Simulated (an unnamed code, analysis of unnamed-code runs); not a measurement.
# Migration in SrAl2S4 (Cccm): H turning about S, charge +1, part 2 of 4

Aim: the barrier of one jump in SrAl2S4 (Cccm) at charge +1: H turning about S. The model is a cell of 56 host atoms with 1 H put in; H is the atom that moves.

unnamed code; plane-wave PAW DFT, PBEsol; nudged elastic band between two relaxed defect structures at fixed charge in a uniform background.

So far: Set-up; Relaxation of the start point, charge +1.

## (3) Relaxation of the end point, charge +1

Level of this step: plane-wave PAW DFT, PBEsol; relaxation of all atoms of a defect supercell at fixed charge in a uniform background (unnamed code).

The end point is relaxed in the same cell and settings, so that the two energies compare. Atoms more than 3.2 Å from the middle of the hop start where the first relaxation left them, the nearer ones on or close to their ideal places, with small random displacements.

Contents of qp1.end/input.yaml:

```yaml
crystal:
  lattice:
    - [0.0, 10.36681709, 10.41477452]
    - [5.91708563, 0.0, 10.41477452]
    - [5.91708563, 10.36681709, 0.0]
  atoms:
    - { symbol: Sr, position: [0.37555084, 0.87761332, 0.12012395] }
    - { symbol: Sr, position: [0.375, 0.875, 0.625] }
[... 3 atom lines left out ...]
    - { symbol: Sr, position: [0.125, 0.625, 0.875] }
[... 3 atom lines left out ...]
    - { symbol: Al, position: [0.11860939, 0.88139061, 0.61981368] }
[... 2 atom lines left out ...]
    - { symbol: Al, position: [0.38139061, 0.61860939, 0.38018632] }
[... 12 atom lines left out ...]
    - { symbol: S, position: [0.32363615, 0.67636385, 0.59106717] }
[... 2 atom lines left out ...]
    - { symbol: S, position: [0.17636385, 0.82363615, 0.40893283] }
    - { symbol: S, position: [0.17636385, 0.82363615, 0.90893283] }
[... 10 atom lines left out ...]
    - { symbol: S, position: [0.41331749, 0.91953335, 0.33589993] }
[... 4 atom lines left out ...]
    - { symbol: S, position: [0.08381818, 0.07953346, 0.6663415] }
[... 3 atom lines left out ...]
    - { symbol: S, position: [0.08384213, 0.5838286, 0.67083795] }
[... 5 atom lines left out ...]
    - { symbol: S, position: [0.91747906, 0.91487723, 0.83391484] }
    - { symbol: H, position: [0.264443, 0.735557, 0.517612] }
total_charge: 1
basis:
  ecutwfc: 420
  xc_grid: 2
hamiltonian:
  xc: pbesol
kpoints:
  mp_grid: { grid: [1, 1, 1], shift: [0.25, 0.25, 0.25] }
scf:
  occupations: { method: fixed }
  max_iter: 120
output:
  forces: true
relax:
  f_tol: 0.02
  max_steps: 70
  random_displacement: { amplitude: 0.01, seed: 7009 }
```

Started as:

```console
$ dft run input.yaml --threads 4 --pin off --max-ram 7536MiB --backend cpu --events-out ev --progress --plain --runs-dir out
```

Numbers of over 12 decimals in the logs are rounded to 6 here.

What it wrote:

```text
[...]
Crystal: 57 atoms, lattice volume = 1277.713 Å³
Basis set: ecut = 420 eV, 24919 PW (Γ), exchange–correlation on 200×162×160 points (8 copies of the dense FFT grid, shifted against one another)
Bands: 217, of which v1, the nominal top of the filled ones, is band 160 counted from 1 (159 counted from 0)
Symmetry: 1 space group operations
k-points: 1
[...]
SCF iter   1: F=—  HF=-64747.818527 eV  |F-HF|=—  |Δ(HF+E_count)|=         —  Δρ=3.95e-3  dr2=5.34e-1  ethr=1.77e-3  ⟨swp⟩=6.0  Hψ=776  notcnv=0  defer=55
[...]
SCF iter   6: F=-64747.644516 eV  HF=-64747.644510 eV  |F-HF|=5.51e-6  |Δ(HF+E_count)|=   1.43e-5  Δρ=1.94e-5  dr2=7.90e-6  ethr=3.12e-9  ⟨swp⟩=5.0  Hψ=753  notcnv=0
SCF 1 converged in 6 iterations: F = -64747.644516 eV  dr2 = 7.90e-6
[...]
atom  57  H      0.00530318    -0.00426116     0.00515489
  max |Σ_I F_I| component: 1.69e-4 eV/Å
--- Relaxed structure (16 steps of the walk, 14 accepted, 0 SCFs on fresh bases) ---
  F+E_penalty+E_count = -64750.46864556 eV   max|allowed force component| = 1.346e-2 eV/Å
  atoms:
    - { symbol: Sr, position: [0.381131, 0.871136, 0.116803] }
    - { symbol: Sr, position: [0.380186, 0.873426, 0.619529] }
    [... 3 atoms left out ...]
    - { symbol: Sr, position: [0.127266, 0.619117, 0.873274] }
    [... 3 atoms left out ...]
    - { symbol: Al, position: [0.023727, 0.976662, 0.606562] }
    [... 2 atoms left out ...]
    - { symbol: Al, position: [0.382638, 0.617699, 0.379049] }
    [... 12 atoms left out ...]
    - { symbol: S, position: [0.351992, 0.648243, 0.582644] }
    [... 2 atoms left out ...]
    - { symbol: S, position: [0.181369, 0.818928, 0.400437] }
    - { symbol: S, position: [0.182513, 0.817634, 0.900828] }
    [... 15 atoms left out ...]
    - { symbol: S, position: [0.076510, 0.086907, 0.660440] }
    [... 9 atoms left out ...]
    - { symbol: S, position: [0.913860, 0.923900, 0.823894] }
    - { symbol: H, position: [0.217170, 0.779269, 0.642482] }
[key lines of the parts left out:]
SCF converged after 5 iterations
Free energy (F): -64750.468646 eV
Fermi energy:    4.411813 eV
```

Run time: 2.2 min. Hardware: 4 threads of Arm Neoverse V1, shared host; peak memory 1.7 GiB.

Step by step:

```csv
step,energy less that of the first step (eV),largest force component (eV/Å)
1,0.0000,5.3705
2,-1.0955,1.9963
3,-1.3885,0.7036
4,-1.5291,0.6245
5,-1.7052,0.9790
6,-1.9335,1.2488
7,-2.1761,1.4513
8,-2.4329,1.3480
9,-2.6068,0.8648
10,-2.7234,0.5357
11,-2.7884,0.3717
12,-2.8193,0.1100
13,-2.8189,0.0875
14,-2.8184,0.3583
15,-2.8237,0.0274
16,-2.8241,0.0135
```

Relaxation steps 13, 14 were tried and not accepted.

The atoms that moved most (Å, from the sites as typed, ahead of the random displacement):

| atom | dx | dy | dz | length |
| --- | --- | --- | --- | --- |
| H57 | 0.997 | 0.805 | -0.037 | 1.282 |
| Al10 | 0.485 | -1.121 | 0.004 | 1.221 |
| S26 | -0.217 | 0.207 | 0.003 | 0.300 |
| S54 | -0.010 | 0.229 | -0.040 | 0.233 |
| S56 | -0.007 | -0.141 | 0.057 | 0.152 |
| S46 | 0.008 | -0.137 | 0.001 | 0.137 |
| S28 | -0.124 | 0.046 | 0.003 | 0.132 |
| S47 | 0.077 | 0.088 | -0.025 | 0.120 |

Neighbours of H57 at the end:

```
atom  distance (Å)
 S26         1.372
Al10         2.563
Al13         2.712
 S56         2.837
 S46         2.890
 S30         2.909
 Sr6         3.015
 Sr2         3.076
 S29         3.120
```

Read from the output:

```
free energy                                                                                       : -64750.4686 eV
r.m.s. move of the farther half of the atoms                                                      : 0.04914 Å
largest move from the ideal geometry of this structure, a common shift of the far atoms taken out : 1.303 Å
```

The relaxation gained 2.824 eV and ended with a largest force component of 0.013 eV/Å. The end lies 0.066 eV below the start.

[end of part 2 of 4]

[Logs are printed without paths, hosts, clocks, repeated set-up lines and the standing remarks that a program may print on its own settings, such as how far it seeks lower states.]

[Hosts, paths, dates, database ids (printed as entryN), source tags and the programs' standing remarks are cut or masked in the printed files.]
